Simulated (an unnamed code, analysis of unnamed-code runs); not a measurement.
# H_O in SiO2 (P3_121): configuration coordinates (+1/0)

How strongly does a change of charge at H_O couple to the lattice of SiO2 (P3_121)? We take a cell of 72 host atoms with 1 O taken out and 1 H put in, with the states relaxed beforehand.

Method: plane-wave PAW DFT, r2SCAN; two charge states of a defect supercell on the line between their minima, with what follows for optical transitions and capture, in the unnamed code.

## Step 1: Starting point

The cell holds 72 atoms: 24 Si, 47 O and 1 H. Cell: a = 9.839 Å, b = 9.839 Å, c = 10.832 Å, α = 90.0°, β = 90.0°, γ = 120.0°. It derives from SiO2 (space group P3_121). Nearest the centre at fractional (0.293, 0.428, 0.559): H18 at 0.37 Å, Si12 at 1.72 Å, Si28 at 1.85 Å, O13 at 2.54 Å, O32 at 2.73 Å, O7 at 2.79 Å, O17 at 2.80 Å, O6 at 2.87 Å.

Screening for the image-charge correction: ε∞ = (2.48, 2.48, 2.52), ε0 = (4.62, 4.62, 4.84), from a response run on this crystal (DFPT, PBEsol) at that run's own cell.

The cell's shortest repeat is 9.8 Å.

Found beforehand by place-levels on the two relaxed states: the level (+1/0) lies 4.12 eV above the valence top of a gap of 6.60 eV (r2SCAN).

## Step 2: Charge 0 at its own minimum

This point is the zero of the line: the relaxed structure of the state that holds the electron.

File cc1.q0_M1.l0/input.yaml:

```yaml
crystal:
  lattice:
    - [9.83930784, 0.0, 0.0]
    - [-4.91965392, 8.52109054, 0.0]
    - [0.0, 0.0, 10.83216049]
  atoms:
    - { symbol: Si, position: [0.23699658445, 0.00191348199, 0.16365841087] }
    - { symbol: Si, position: [0.00414459942, 0.2291919398, 0.33111009529] }
[... 3 atom lines left out ...]
    - { symbol: O, position: [0.43276241368, 0.26588894686, 0.44176085386] }
    - { symbol: O, position: [0.13883911908, 0.19475741562, 0.38136566287] }
    - { symbol: O, position: [0.07115171336, 0.36186258043, 0.2240731496] }
[... 1 atom line left out ...]
    - { symbol: Si, position: [0.23346492065, 0.00686420144, 0.66576525246] }
    - { symbol: Si, position: [-0.00041621635, 0.23552875751, 0.83629990823] }
    - { symbol: Si, position: [0.27462531097, 0.26270502315, 0.48902927453] }
    - { symbol: O, position: [0.20663717647, 0.14303356457, 0.6076599605] }
    - { symbol: O, position: [0.36415466334, 0.07402362573, 0.77396984933] }
    - { symbol: O, position: [0.43217332913, 0.29851653677, 0.93916077217] }
    - { symbol: O, position: [0.13898730431, 0.21222212995, 0.89123730174] }
    - { symbol: O, position: [0.06265716131, 0.37445080331, 0.73466165383] }
    - { symbol: H, position: [0.27490965187, 0.44770046759, 0.57410044339] }
    - { symbol: Si, position: [0.23245668677, 0.49999178402, 0.16622542074] }
[... 3 atom lines left out ...]
    - { symbol: O, position: [0.35976252346, 0.57261167846, 0.27658241342] }
    - { symbol: O, position: [0.42194362514, 0.78769924966, 0.44858125133] }
    - { symbol: O, position: [0.13419684331, 0.70933098234, 0.39282849151] }
[... 2 atom lines left out ...]
    - { symbol: Si, position: [0.22293358043, 0.51400776151, 0.67642255281] }
[... 1 atom line left out ...]
    - { symbol: Si, position: [0.26158892884, 0.77146772035, 0.50319127734] }
    - { symbol: O, position: [0.19519981939, 0.64992341754, 0.61832393466] }
    - { symbol: O, position: [0.35824641159, 0.57922738873, 0.78127807815] }
[... 5 atom lines left out ...]
    - { symbol: Si, position: [0.510230005, 0.22427590312, 0.32790343485] }
[... 3 atom lines left out ...]
    - { symbol: O, position: [0.93986444235, 0.2897010039, 0.4445935764] }
[... 4 atom lines left out ...]
    - { symbol: Si, position: [0.50149291894, 0.23488205901, 0.83246196098] }
    - { symbol: Si, position: [0.77421745327, 0.26335955153, 0.49679644437] }
[... 1 atom line left out ...]
    - { symbol: O, position: [0.86987788169, 0.0738148098, 0.77315190187] }
[... 2 atom lines left out ...]
    - { symbol: O, position: [0.57649980877, 0.3631708002, 0.72338593968] }
[... 2 atom lines left out ...]
    - { symbol: Si, position: [0.49441729795, 0.73349620791, 0.33717991515] }
[... 4 atom lines left out ...]
    - { symbol: O, position: [0.62878039314, 0.70370907556, 0.39368110826] }
[... 2 atom lines left out ...]
    - { symbol: Si, position: [0.73733468653, 0.4966576408, 0.66221330822] }
    - { symbol: Si, position: [0.49990374185, 0.73940139964, 0.83711042818] }
    - { symbol: Si, position: [0.76240889726, 0.76224689031, 0.4991721611] }
    - { symbol: O, position: [0.70402837255, 0.62771568864, 0.60359523231] }
[... 2 atom lines left out ...]
    - { symbol: O, position: [0.63199417844, 0.70556068388, 0.89245119713] }
    - { symbol: O, position: [0.57345040948, 0.86971593103, 0.72916935308] }
    - { symbol: O, position: [0.79100383315, 0.92304062381, 0.56117869387] }
  host:
    repeats: [2, 2, 2]
    atoms:
      - { symbol: Si, position: [0.46890529, 0.0, 0.33333333] }
      - { symbol: Si, position: [0.0, 0.46890529, 0.66666667] }
      # ... 7 more atoms of the perfect host
basis:
  ecutwfc: 500
  xc_grid: 2
hamiltonian:
  xc: r2scan
kpoints:
  mp_grid: { grid: [1, 1, 1] }
magnetization:
  spin_polarized: true
  initial_magnetization: 1
  spin_locking: { lock_magnetization: hard }
scf:
  occupations: { method: fermi_dirac, width: 0.01 }
  max_iter: 100
output:
  forces: true
  charged_corrections:
    epsilon: [2.48, 2.48, 2.52]
    static_epsilon: [4.62, 4.62, 4.84]
    defect_position: [0.293448, 0.428007, 0.558907]
  eigenvalues: true
checkpoint:
  read: "../q0_M1.relax_smeared.run"
  write: "../cc1.q0_M1.l0.run"
  compress: false
  write_wavefunctions: false
  write_every: 100000
```

Launch:

```sh
$ dft run input.yaml --threads 4 --pin off --max-ram 14131MiB --backend cpu --events-out ev --progress --plain --runs-dir out
```

Numbers of over 12 decimals in the logs are rounded to 6 here.

What it wrote:

```text
[... repeated set-up lines and file paths are left out, and long positions are rounded to six places ...]
Warning: This run holds its total moment fixed (magnetization.spin_locking.lock_magnetization: hard) and mixes its density by anderson or broyden (scf.mixing.algorithm, typed or taken by auto). [...]
Engine: dft, aarch64-unknown-linux-gnu
Pseudopotentials: kind: paw
Pseudopotential: Si, paw, valence charge 4, recommended cutoff 500 eV (meta_gga), Si.paw
Pseudopotential: O, paw, valence charge 6, recommended cutoff 500 eV (meta_gga), O.paw
Pseudopotential: H, paw, valence charge 1, recommended cutoff 500 eV (meta_gga), H.paw
Functional definition: r2SCAN
  parameter k0 = 0.174
  parameter k1 = 0.065
  parameter a1 = 4.9479
  exchange = r2scan_x(k0 = k0, k1 = k1, a1 = a1)
  correlation = r2scan_c
Crystal: 72 atoms, lattice volume = 908.186 Å³
Basis set: ecut = 500 eV, 23025 PW (Γ), exchange–correlation on 144×144×160 points (8 copies of the dense FFT grid, shifted against one another)
Bands: 262, of which v1, the nominal top of the filled ones, is band 190 counted from 1 (189 counted from 0)
Symmetry: 1 space group operations
Space group: P1 (ITA 1), of the structure as read, at distance tolerance 9.7e-5 Å
Magnetic group: BNS 1.1 (UNI 1), of the structure as read, at distance tolerance 9.7e-5 Å
k-points: 1
Non-local potential: Si, projectors of the file, l = 0: 2, l = 1: 2, l = 2: 2
Non-local potential: O, projectors of the file, l = 0: 2, l = 1: 2, l = 2: 1
Non-local potential: H, projectors of the file, l = 0: 2, l = 1: 1
PAW form: soft (Blöchl's): semilocal exchange-correlation on the pseudo side does not see the compensation charge
PAW frozen core: Si, regenerated for the run's functional (the file was generated under x = pbe(κ = 0.804, μ = 0.219515), c = pbe(β = 0.066725))
PAW frozen core: O, regenerated for the run's functional (the file was generated under x = pbe(κ = 0.804, μ = 0.219515), c = pbe(β = 0.066725))
PAW one-centre angular grid: Si, 302 points (default); XC on 160 Gauss nodes
PAW one-centre angular grid: O, 302 points (default); XC on 160 Gauss nodes
PAW one-centre angular grid: H, 302 points (default); XC on 160 Gauss nodes
Initial density: read from a saved state, or passed on in memory by an earlier SCF of this step, an earlier step, the calling program or the single point that the run made first
Stability of the state it starts from, as read at its close in the collinear treatment: not read, because the mixer in use, unlike msr1, does not test its closes by its own steps (another_mixer); its run was given moments
Starting moments: Σ|m| = 1 μB on 72 of 72 sites; this step starts from the density that it was given
Initial wavefunctions: those read from a saved state, or passed on in memory by an earlier step or the calling program
Functional: x = r2scan, c = r2scan; τ floored in thin density (d = 2e-4 eV/Å³)
SCF iter   1: F=—  HF=-42165.119467 eV  |F-HF|=—  |Δ(HF+E_count)|=         —  Δρ=6.90e-7 (↑6.90e-7 ↓6.88e-7)  dr2=2.12e-8  dr2_τ=1.48e-10  dr2_m=7.03e-12  M=1.000 μB ∫|m|=1.090 μB  β_m=1.20  ethr=1.78e-11  ⟨swp⟩=3.5  Hψ=1253  notcnv=0
preconditioner: auto → Resta (q_TF=auto, 2.358 Å⁻¹)  ε∞=2.8  [insulator: Δε(μ)=2.982 eV  Ē_g=17.962 eV  σ=0.010 eV  W_gap=1.00  n_scr=212 (ndim 8)  ℏωp=24.0 eV  f_vac=0.109  D(μ)=0.00/eV (n_scr^D=0)  ε∞_Penn≈2.8]
spin=Collinear: Resta preconditioning applied to the charge; magnetization (m = ρ↑ − ρ↓) channel mixes plain (no charge-response kernel on spin).
SCF iter   2: F=-42165.119467 eV  HF=-42165.119467 eV  |F-HF|=5.61e-9  |Δ(HF+E_count)|=   3.91e-9  Δρ=5.18e-7 (↑5.18e-7 ↓5.17e-7)  dr2=1.27e-8  dr2_τ=8.71e-11  dr2_m=4.51e-13  M=1.000 μB ∫|m|=1.090 μB  ethr=5.61e-12  ⟨swp⟩=2.0  Hψ=895  notcnv=0
SCF 1 converged in 2 iterations: F = -42165.119467 eV  dr2 = 1.27e-8
  greatest PAW one-centre occupation: 0.876 electrons in one spin orbital (limit 2), on the O atom at site 5 (counted from 0), in its partial waves of l = 0
this state was not tested for a lower state beside it, because the mixer in use, unlike msr1, does not test its closes by its own steps (another_mixer; see scf.mixing.algorithm and scf.lower_state_search)
SCF converged after 2 iterations
Magnetization: 1.0000 μB (190.0000 up, 189.0000 down)
Absolute magnetization: 1.0951 μB (∫|ρ↑−ρ↓|, with the PAW one-centre terms)
Spin contamination: 0.0047 ħ² per cell (⟨S²⟩ above its minimum at these occupations)
Per-site moments (μB) at R_I (Å): [(4.162946700891711e-5, 0.663561), (0.000126822, 0.664674), (4.654304144352579e-6, 0.665584), [... 69 left out ...]
Free energy (F): -42165.119467 eV
Harris-Foulkes:  -42165.119467 eV  (|F-HF|=5.61e-9)
Internal energy: -42165.119467 eV  (E = F + TS)
E sigma→0 (E₀):  -42165.119467 eV
Fermi energy:    6.839974 (↑ 7.200308, ↓ 4.965381) eV
--- Per-component energies (eV) ---
  E_band       = -1912.751352
  E_kinetic    = 9555.129247
  E_local      = -23523.193278  (includes V_loc(G=0)·N_el)
  E_nonlocal   = 2787.490490
  E_hartree    = 8503.960639
  E_xc         = -4738.608212
  E_vxc        = -6263.264529  (∫ρ·V_xc dr)
  E_paw        = -20043.291678  (= ΣΔE_a)
  E_vpaw       = -1869.437359  (= ΣTr[D̂ρ^β])
  E_aug_tail   = 0.049131  (compensation charges beyond the density's cutoff)
  E_vtau       = 392.552813  (kinetic-family band-sum trace: ∫τ·v_τ [+ j·A + Jᵃ·Aᵃ] dr)
  E_ewald      = -14703.320192
  E_core_change = -3.335615  (= ΣΔE_core)
  E_smearing   = -0.000000  (= −TS)
  E_closure    = -0.000000  (closes the sum)
  Σ components = -42165.119467   (vs F -42165.119467, Δ=0.00e0)
--- Forces (eV/Å), atoms counted from 1 ---
  atom   1  Si    -0.00135757    -0.00013049    -0.00116296
  atom   2  Si     0.00105259    -0.00114641    -0.00005616
  [... 3 atoms left out ...]
  atom   6  O      0.00151343    -0.00093774    -0.00127449
  atom   7  O     -0.00039649     0.00126270     0.00140649
  [... 4 atoms left out ...]
  atom  12  Si     0.00052725     0.00315227    -0.00041721
  atom  13  O     -0.00183859     0.00132888    -0.00029830
  [... 3 atoms left out ...]
  atom  17  O      0.00113958    -0.00122967    -0.00023890
  atom  18  H     -0.00132310    -0.00245720    -0.00380464
  [... 9 atoms left out ...]
  atom  28  Si    -0.00166220    -0.00198276     0.00417902
  [... 2 atoms left out ...]
  atom  31  O      0.00086609     0.00217889    -0.00181895
  atom  32  O      0.00070468     0.00155377    -0.00050231
  [... 9 atoms left out ...]
  atom  42  O      0.00361912     0.00114917     0.00045715
  [... 30 atoms left out ...]
  max |Σ_I F_I| component: 2.85e-3 eV/Å
--- Band table (eV) ---
  k-point 0 ↑: bands = ["-18.3700", "-17.9370", "-17.9176", "-17.9096", [... 254 left out ...] "14.7711", "14.8142", "14.8572", "14.8687"]
  k-point 0 ↓: bands = ["-18.3656", "-17.9348", "-17.9161", "-17.9021", [... 254 left out ...] "14.7820", "14.8394", "14.8845", "14.8942"]
```

Run time: 14 s. Hardware: 4 threads of Arm Neoverse V1, shared host; peak memory 2 GiB; 54 s of CPU time.

## Step 3: The two energy curves

To see how much energy the lattice takes up, both states are solved on one line of structures that joins their minima and runs past them.

Structures on the straight line R(λ) = R₀ + λ (R₁ − R₀), with the centre of mass held: λ = 0 is the minimum of charge 0, λ = 1 that of charge +1. Each run starts from a saved state.

One of them, charge +1, at λ = -0.6:

The input cc1.qp1.lm0.6/input.yaml repeats cc1.q0_M1.l0/input.yaml but for the atoms, which stand at λ = -0.6, and these sections:

```yaml
total_charge: 1
output:
  forces: true
  charged_corrections:
    epsilon: [2.48, 2.48, 2.52]
    static_epsilon: [4.62, 4.62, 4.84]
    defect_position: [0.293448, 0.428007, 0.558907]
checkpoint:
  read: "../qp1.relax_smeared.run"
  write: "../cc1.qp1.lm0.6.run"
  compress: false
  write_wavefunctions: false
  write_every: 100000
```

Left out against it: magnetization.

What it wrote:

```text
[...]
Warning: checkpoint.read: the run can stay near the saved state's solution: 72 site(s) moved relative to the saved geometry (max |Δs| = 5.560e-2 fractional); [...]
[...]
Crystal: 72 atoms, lattice volume = 908.186 Å³
Basis set: ecut = 500 eV, 23025 PW (Γ), exchange–correlation on 144×144×160 points (8 copies of the dense FFT grid, shifted against one another)
[...]
E_corr1          = +0.845468  (monopole, q²α_M/2ε̄L, of the cell on which ε is isotropic)
  F Makov-Payne    = n/a  (the rows are of the electrons' constant alone; dft place-levels tells what screens the charge)
  no potential alignment in this run, which stands beside a crystal: run the host's input off dft write-host-input, and read the two finished runs by dft place-levels (neither reads a slab, a wire or a sheet, whose cell leaves a vacuum)
--- Band table (eV) ---
[...]
[key lines of the parts left out:]
SCF converged after 11 iterations
Free energy (F): -42167.871815 eV
Fermi energy:    2.736530 eV
```

Elapsed: 16 s, on 4 threads; peak memory 1.4 GiB.

One of them, charge 0, moment 1, at λ = -0.6:

The input cc1.q0_M1.lm0.6/input.yaml has the atoms of cc1.qp1.lm0.6/input.yaml; these sections differ:

```yaml
magnetization:
  spin_polarized: true
  initial_magnetization: 1
  spin_locking: { lock_magnetization: hard }
checkpoint:
  read: "../q0_M1.relax_smeared.run"
  write: "../cc1.q0_M1.lm0.6.run"
  compress: false
  write_wavefunctions: false
  write_every: 100000
```

Left out against it: total_charge.

What it wrote:

```text
[...]
Crystal: 72 atoms, lattice volume = 908.186 Å³
Basis set: ecut = 500 eV, 23025 PW (Γ), exchange–correlation on 144×144×160 points (8 copies of the dense FFT grid, shifted against one another)
Bands: 262, of which v1, the nominal top of the filled ones, is band 190 counted from 1 (189 counted from 0)
Symmetry: 1 space group operations
[...]
atom  18  H      0.80711504    -0.53528841    -1.24136592
  [... 9 atoms left out ...]
  atom  28  Si    -2.03720931     1.23798474     2.51741682
  [... 2 atoms left out ...]
  atom  31  O      1.53537984    -0.94957185    -0.86703514
  atom  32  O     -0.28520814    -0.72192851    -1.13445675
  [... 9 atoms left out ...]
  atom  42  O      0.12615481    -0.03690858    -0.05054447
  [... 30 atoms left out ...]
  max |Σ_I F_I| component: 3.08e-3 eV/Å
--- Band table (eV) ---
[...]
[key lines of the parts left out:]
SCF converged after 12 iterations
Magnetization: 1.0000 μB (190.0000 up, 189.0000 down)
Free energy (F): -42164.386364 eV
Fermi energy:    5.375487 (↑ 6.413958, ↓ 4.348908) eV
```

Wall time 37 s (4 threads); peak memory 2.2 GiB; 2.4 min of CPU time.

Energies over each state's lowest point (eV):

| λ | Q (amu½ Å) | charge +1 | charge 0, moment 1 |
| --- | --- | --- | --- |
| -0.6 | -3.110 | 3.7520 | 0.7331 |
| -0.3 | -1.555 | 2.4842 | 0.1704 |
| 0 | 0.000 | 1.4953 | 0.0000 |
| 0.33 | 1.711 | 0.6973 | 0.1726 |
| 0.67 | 3.473 | 0.1799 | 0.6404 |
| 1 | 5.184 | 0.0000 | 1.2983 |
| 1.3 | 6.739 | 0.1734 | 1.9172 * |
| 1.6 | 8.294 | 0.7546 | 2.6187 * |

A star marks a point that may lie on another electronic state: levels at the Fermi energy are partly filled, the spin density has changed much against the state's minimum, or the energy drops under the curve of the other points.

The 16 points took 7.1 min together, 16 s each at the median.

On a common scale the upper curve is charge +1 with an electron at the conduction bottom, so its minimum is set 2.48 eV (gap less level) over that of charge 0.

## Step 4: The curves put together

Each curve is fitted by a parabola E = ½ Ω² Q² through its own minimum; ħΩ is the phonon energy of the one effective mode and S = relaxation energy / ħΩ its Huang–Rhys factor.

Starred points are left out of the fits.

ΔQ = 5.184 amu½ Å, ΔR = 1.291 Å, so the mode's mass is 16.1 amu. Point groups read at 0.1 Å tolerance: 1 (lower state), 1 (upper state).

| state | ħΩ (meV) | relaxation energy (eV) | S | largest miss of the parabola (meV) |
| --- | --- | --- | --- | --- |
| charge +1 | 21.5 | 1.495 | 69.70 | 222.1 |
| charge 0, moment 1 | 20.8 | 1.298 | 62.33 | 231.2 |

The fit is rough: for the upper state it misses by up to 222 meV, the two points next to the minimum give ħΩ = 23 meV, and relaxation energy and ΔQ alone give 22 meV; for the lower state it misses by up to 231 meV, the two points next to the minimum give ħΩ = 23 meV, and relaxation energy and ΔQ alone give 20 meV.

(Continued in part 2 of 2.)

[Logs are printed without paths, hosts, clocks, repeated set-up lines and the standing remarks that a program may print on its own settings, such as how far it seeks lower states.]

[Hosts, paths, dates, database ids (printed as entryN), source tags and the programs' standing remarks are cut or masked in the printed files.]

[For some hosts the program warned that the k-mesh of the response run may be too coarse for force constants and the static dielectric constant; such warnings are not shown here.]
